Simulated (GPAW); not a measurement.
# MoSe2 (P6_3/mmc): G0W0 with GPAW, start to end

Aim: the G0W0 gap of MoSe2 (P6_3/mmc) on PBE, step by step.

Calculated with GPAW 26.7.0; PBE and many-body steps on it, plane waves.

This is a report of a sequence of runs, with most program output left out.

The database entry behind the starting cell has ideal inner coordinates that were not refined, so it need not match the best structure at ambient conditions.

### 1. The structure

The structure is hexagonal, space group P6_3/mmc (No. 194). Conventional cell: a = 3.288 Å, b = 3.288 Å, c = 12.900 Å, α = 90.00°, β = 90.00°, γ = 120.00°. Mo has 6 Se at 2.49 Å nearest. Nearest to Se lie 3 Mo at 2.49 Å. Farther neighbours and most contacts between anions are not listed.

The cell and positions come from the Crystallography Open Database and are kept as given unless a step says otherwise.

### 2. Ground state

This step: GPAW 26.7.0; DFT, PBE, plane waves, PAW.

The ground-state density comes first.

Input file run.py:

```python
import json
import numpy as np
from gpaw.mpi import world
from ase import Atoms
from gpaw import GPAW, PW, FermiDirac

atoms = Atoms(['Mo', 'Mo', 'Se', 'Se', 'Se', 'Se'],
    cell=[[3.2880000000, 0.0000000000, 0.0000000000],
      [-1.6440000000, 2.8474915276, 0.0000000000],
      [0.0000000000, 0.0000000000, 12.9000000000]],
    scaled_positions=[[0.3333333333, 0.6666666667, 0.2500000000],
      [0.6666666667, 0.3333333333, 0.7500000000],
      [0.3333333333, 0.6666666667, 0.6250000000],
      [0.6666666667, 0.3333333333, 0.1250000000],
      [0.3333333333, 0.6666666667, 0.8750000000],
      [0.6666666667, 0.3333333333, 0.3750000000]],
    pbc=(True, True, True))
calc = GPAW(mode=PW(450),
    xc='PBE',
    kpts={'size': (9, 9, 2), 'gamma': True},
    occupations=FermiDirac(0.001),
    nbands=-9,
    convergence={'density': 1e-6, 'bands': -3},
    maxiter=100,
    txt='gs.txt')
atoms.calc = calc
res = {'energy': atoms.get_potential_energy()}
kpts = calc.get_ibz_k_points()
res['kpts'] = kpts
res['eigenvalues'] = [calc.get_eigenvalues(kpt=k) for k in range(len(kpts))]
res['n_electrons'] = calc.get_number_of_electrons()
calc.write('gs.gpw')

if world.rank == 0:
    with open('result.json', 'w') as f:
        json.dump(res, f, default=lambda x: x.tolist())
```

Command:

```console
mpirun -n 4 gpaw python run.py
```

It took 19 s on 4 MPI ranks of Intel Xeon Platinum 8259CL at 2.50GHz (Skylake/Cascade Lake), shared host; peak memory 0.82 GiB.

This step gave:

```yaml
total_energy: -40.33 eV
gap: 0.8685 eV
k_of_the_valence_top: 0, 0, 0
k_of_the_conduction_bottom: 0.3333, 0.3333, 0
least_direct_gap: 1.361 eV
```

The gap is indirect, with the least direct gap 0.49 eV higher.

### 3. Bands along the symmetry lines

The cheap functional maps the bands first; the places of the edges decide which points the dearer methods must see.

Input file run.py:

```python
import json
import numpy as np
from gpaw.mpi import world
from gpaw import GPAW

path = [[0.000000, 0.000000, 0.000000],
    [0.062500, 0.000000, 0.000000],
    [0.125000, 0.000000, 0.000000],
    [0.187500, 0.000000, 0.000000],
    [0.250000, 0.000000, 0.000000],
    [0.312500, 0.000000, 0.000000],
    [0.375000, 0.000000, 0.000000],
    [0.437500, 0.000000, 0.000000],
    [0.500000, 0.000000, 0.000000],
    [0.479167, 0.041667, 0.000000],
    [0.458333, 0.083333, 0.000000],
    [0.437500, 0.125000, 0.000000],
    [0.416667, 0.166667, 0.000000],
    [0.395833, 0.208333, 0.000000],
    [0.375000, 0.250000, 0.000000],
    [0.354167, 0.291667, 0.000000],
    [0.333333, 0.333333, 0.000000],
    [0.291667, 0.291667, 0.000000],
    [0.250000, 0.250000, 0.000000],
    [0.208333, 0.208333, 0.000000],
    [0.166667, 0.166667, 0.000000],
    [0.125000, 0.125000, 0.000000],
    [0.083333, 0.083333, 0.000000],
    [0.041667, 0.041667, 0.000000],
    [0.000000, 0.000000, 0.000000],
    [0.000000, 0.000000, 0.062500],
    [0.000000, 0.000000, 0.125000],
    [0.000000, 0.000000, 0.187500],
    [0.000000, 0.000000, 0.250000],
    [0.000000, 0.000000, 0.312500],
    [0.000000, 0.000000, 0.375000],
    [0.000000, 0.000000, 0.437500],
    [0.000000, 0.000000, 0.500000],
    [0.062500, 0.000000, 0.500000],
    [0.125000, 0.000000, 0.500000],
    [0.187500, 0.000000, 0.500000],
    [0.250000, 0.000000, 0.500000],
    [0.312500, 0.000000, 0.500000],
    [0.375000, 0.000000, 0.500000],
    [0.437500, 0.000000, 0.500000],
    [0.500000, 0.000000, 0.500000],
    [0.479167, 0.041667, 0.500000],
    [0.458333, 0.083333, 0.500000],
    [0.437500, 0.125000, 0.500000],
    [0.416667, 0.166667, 0.500000],
    [0.395833, 0.208333, 0.500000],
    [0.375000, 0.250000, 0.500000],
    [0.354167, 0.291667, 0.500000],
    [0.333333, 0.333333, 0.500000],
    [0.291667, 0.291667, 0.500000],
    [0.250000, 0.250000, 0.500000],
    [0.208333, 0.208333, 0.500000],
    [0.166667, 0.166667, 0.500000],
    [0.125000, 0.125000, 0.500000],
    [0.083333, 0.083333, 0.500000],
    [0.041667, 0.041667, 0.500000],
    [0.000000, 0.000000, 0.500000],
    [0.500000, 0.000000, 0.500000],
    [0.500000, 0.000000, 0.437500],
    [0.500000, 0.000000, 0.375000],
    [0.500000, 0.000000, 0.312500],
    [0.500000, 0.000000, 0.250000],
    [0.500000, 0.000000, 0.187500],
    [0.500000, 0.000000, 0.125000],
    [0.500000, 0.000000, 0.062500],
    [0.500000, -0.000000, 0.000000],
    [0.333333, 0.333333, 0.500000],
    [0.333333, 0.333333, 0.437500],
    [0.333333, 0.333333, 0.375000],
    [0.333333, 0.333333, 0.312500],
    [0.333333, 0.333333, 0.250000],
    [0.333333, 0.333333, 0.187500],
    [0.333333, 0.333333, 0.125000],
    [0.333333, 0.333333, 0.062500],
    [0.333333, 0.333333, 0.000000]]
calc = GPAW('gs.gpw').fixed_density(kpts=path,
    symmetry='off',
    nbands=36,
    convergence={'bands': 32},
    txt='bands.txt')
res = {}
kpts = calc.get_ibz_k_points()
res['kpts'] = kpts
res['eigenvalues'] = [calc.get_eigenvalues(kpt=k) for k in range(len(kpts))]
res['n_electrons'] = calc.get_number_of_electrons()

if world.rank == 0:
    with open('result.json', 'w') as f:
        json.dump(res, f, default=lambda x: x.tolist())
```

Command:

```console
mpirun -n 4 gpaw python run.py
```

Elapsed: 33 s, on 4 MPI ranks; peak memory 0.98 GiB.

This step gave:

| Quantity | Value |
| --- | --- |
| gap | 0.8685 eV |
| k of the valence top | 0, 0, 0 |
| k of the conduction bottom | 0.3333, 0.3333, 0 |
| least direct gap | 1.361 eV |

The gap is 0.869 eV, as in the run before at this level.

Electronic bands along the path, in eV, zero at the top of the highest filled band:

```tsv
point	band 23	band 24	band 25	band 26	band 27	band 28	band 29	band 30
Γ	-1.82	-1.08	-0.88	0.00	2.40	2.40	2.45	2.45
halfway	-2.09	-1.37	-1.33	-1.25	1.19	1.73	1.94	1.95
M	-1.41	-1.32	-1.21	-1.21	1.34	1.39	1.70	1.96
halfway	-2.50	-2.11	-0.94	-0.77	1.24	1.34	2.04	2.19
K	-2.45	-2.45	-0.66	-0.49	0.87	0.87	1.75	2.65
halfway	-1.55	-1.31	-1.30	-1.30	0.88	1.61	1.65	1.65
Γ	-1.82	-1.08	-0.88	0.00	2.40	2.40	2.45	2.45
halfway	-1.82	-1.64	-0.49	-0.05	2.41	2.41	2.44	2.44
A	-1.84	-1.84	-0.20	-0.20	2.42	2.42	2.42	2.42
halfway	-1.82	-1.82	-1.25	-1.25	1.51	1.51	1.83	1.83
L	-1.31	-1.31	-1.26	-1.26	1.36	1.36	1.85	1.85
halfway	-2.36	-2.36	-0.85	-0.85	1.29	1.29	2.09	2.09
H	-2.59	-2.59	-0.59	-0.59	0.87	0.87	2.20	2.20
halfway	-1.49	-1.49	-1.30	-1.30	1.19	1.19	1.74	1.74
A	-1.84	-1.84	-0.20	-0.20	2.42	2.42	2.42	2.42
jump to L	-1.31	-1.31	-1.26	-1.26	1.36	1.36	1.85	1.85
halfway	-1.38	-1.30	-1.24	-1.23	1.35	1.38	1.75	1.93
M	-1.41	-1.32	-1.21	-1.21	1.34	1.39	1.70	1.96
jump to H	-2.59	-2.59	-0.59	-0.59	0.87	0.87	2.20	2.20
halfway	-2.51	-2.51	-0.64	-0.52	0.87	0.87	1.88	2.57
K	-2.45	-2.45	-0.66	-0.49	0.87	0.87	1.75	2.65
```

### 4. Empty states on the mesh, 6×6×1 mesh, 284 bands

The sums over transitions need many empty states on a uniform mesh; this step solves for them.

Input file run.py:

```python
import json
import numpy as np
from gpaw.mpi import world
from gpaw import GPAW

calc = GPAW('gs.gpw').fixed_density(kpts={'size': (6, 6, 1), 'gamma': True},
    parallel={'domain': 1, 'band': 1},
    txt='nscf.txt')
calc.diagonalize_full_hamiltonian(nbands=284)
calc.write('full.gpw', mode='all')
res = {}
kpts = calc.get_ibz_k_points()
res['kpts'] = kpts
res['eigenvalues'] = [calc.get_eigenvalues(kpt=k) for k in range(len(kpts))]
res['n_electrons'] = calc.get_number_of_electrons()

if world.rank == 0:
    with open('result.json', 'w') as f:
        json.dump(res, f, default=lambda x: x.tolist())
```

Command:

```console
mpirun -n 4 gpaw python run.py
```

Wall time 33 s (4 MPI ranks); peak memory 2.7 GiB; 2.2 min of CPU time.

This step gave:

```yaml
gap: 0.8685 eV
k_of_the_valence_top: 0, 0, 0
k_of_the_conduction_bottom: 0.3333, 0.3333, 0
least_direct_gap: 1.361 eV
k_points_computed: 7
lowest_point_of_the_top_converged_band_above_the_valence_top: 83.8958 eV
```

On this mesh the gap is 0.869 eV.

### 5. Screening and self-energy, 6×6×1 mesh, 274 bands, screening to 100 eV

Now the one-shot GW correction: screening in the RPA, then the self-energy of the levels asked for.

This step: G0W0 on PBE, plane waves, PAW.

Input file run.py:

```python
import json
import numpy as np
from gpaw.mpi import world
from gpaw.response.g0w0 import G0W0

gw = G0W0('full.gpw',
    filename='gw',
    kpts=[0, 4],
    bands=(24, 28),
    ecut=100,
    nbands=274,
    integrate_gamma='WS',
    ppa=True)
gw.calculate()
res = {mode: {k: v for k, v in r.items() if k != 'sigma_eskwn'}
       for mode, r in gw.all_results.items()}

if world.rank == 0:
    with open('result.json', 'w') as f:
        json.dump(res, f, default=lambda x: x.tolist())
```

Command:

```console
mpirun -n 4 gpaw python run.py
```

It took 2.9 min on 4 MPI ranks; peak memory 1.9 GiB; 12 min of CPU time.

Numbers from this step:

```yaml
g0w0_gap_on_the_points_computed: 1.449 eV
least_direct_g0w0_gap_on_the_computed_points: 1.881 eV
z_at_the_valence_top: 0.7790
z_at_the_conduction_bottom: 0.7736
starting_gap_on_the_mesh: 0.8685 eV
k_of_the_valence_top: 0, 0, 0
k_of_the_conduction_bottom: 0.3333, 0.3333, 0
```

The gap on the mesh goes from 0.87 eV to 1.45 eV, a correction of +0.58 eV.

Limits: finite bands, cutoff and mesh; no spin-orbit coupling; coarse k mesh. v1 is the top filled band, c1 the lowest empty one. The levels before and after the correction (eV, zero at the valence-band top of each column):

```tsv
	conduction bottom	valence top
Kohn-Sham	0.87	0.00
G0W0	1.45	0.00
```

```tsv
	level	energy (eV)
Kohn-Sham	Γ v2	-0.876
Kohn-Sham	Γ v1	0.000
Kohn-Sham	Γ c1-c2	2.401
Kohn-Sham	(0.333 0.333 0) v2	-0.662
Kohn-Sham	(0.333 0.333 0) v1	-0.492
Kohn-Sham	(0.333 0.333 0) c1-c2	0.869
G0W0	Γ v2	-1.553
G0W0	Γ v1	0.000
G0W0	Γ c1-c2	2.709
G0W0	(0.333 0.333 0) v2	-0.654
G0W0	(0.333 0.333 0) v1	-0.431
G0W0	(0.333 0.333 0) c1-c2	1.449
```

### 6. Where the time went

Times are wall times on 4 MPI ranks of Intel Xeon Platinum 8259CL at 2.50GHz (Skylake/Cascade Lake), shared host, good to a factor of about two.

```tsv
step	time	share	memory (GiB)
ground state	19 s	7 %	0.82
bands along the symmetry lines	33 s	13 %	0.98
empty states on the mesh	33 s	13 %	2.7
screening and self-energy	2.9 min	67 %	1.9
```

### 7. Outcome

```yaml
pbe_gap: 0.87 eV, indirect
g0w0_gap_on_the_mesh: 1.45 eV
gw_settings: 6×6×1 mesh, 274 bands, screening to 100 eV, Godby-Needs plasmon pole
known_limits: not at the basis limit; no spin-orbit coupling; coarse k mesh
```

**Reading.** G0W0 moves the gap on the mesh from 0.87 eV to 1.45 eV (+0.58 eV), with Z of 0.78 and 0.77 at the edges. Only 2 of the mesh's irreducible points were corrected, so a valley elsewhere could overtake. The dearest step here is «screening and self-energy». Bands and cutoff are finite, so the gap is not at the basis limit. The miss can reach some tenths of an eV and take either sign; the mesh is an error of its own. These stock PAW sets were not made for GW; the filled d or f shell of Se lies in the frozen core, which bears on start and correction. In the G0W0 run levels were corrected at 2 k points alone, so a gap called «on the mesh» is the least over those, and an edge elsewhere would be missed. The 6×6×1 mesh is coarse for this cell, which bears on the long-range parts of exchange and screening. The many-body steps are scalar-relativistic: spin-orbit coupling is not in them.

[Paths, hosts, dates, memory and timing lines, banners, echoed tables and standing remarks are left out of the program output.]

[Logs are printed without paths, hosts, clocks, repeated set-up lines and the standing remarks that a program may print on its own settings, such as how far it seeks lower states.]

[Runs of the session that timed out or met a known fault of the program may be left out.]

[Hosts, paths, dates, database ids (printed as entryN), source tags and the programs' standing remarks are cut or masked in the printed files.]
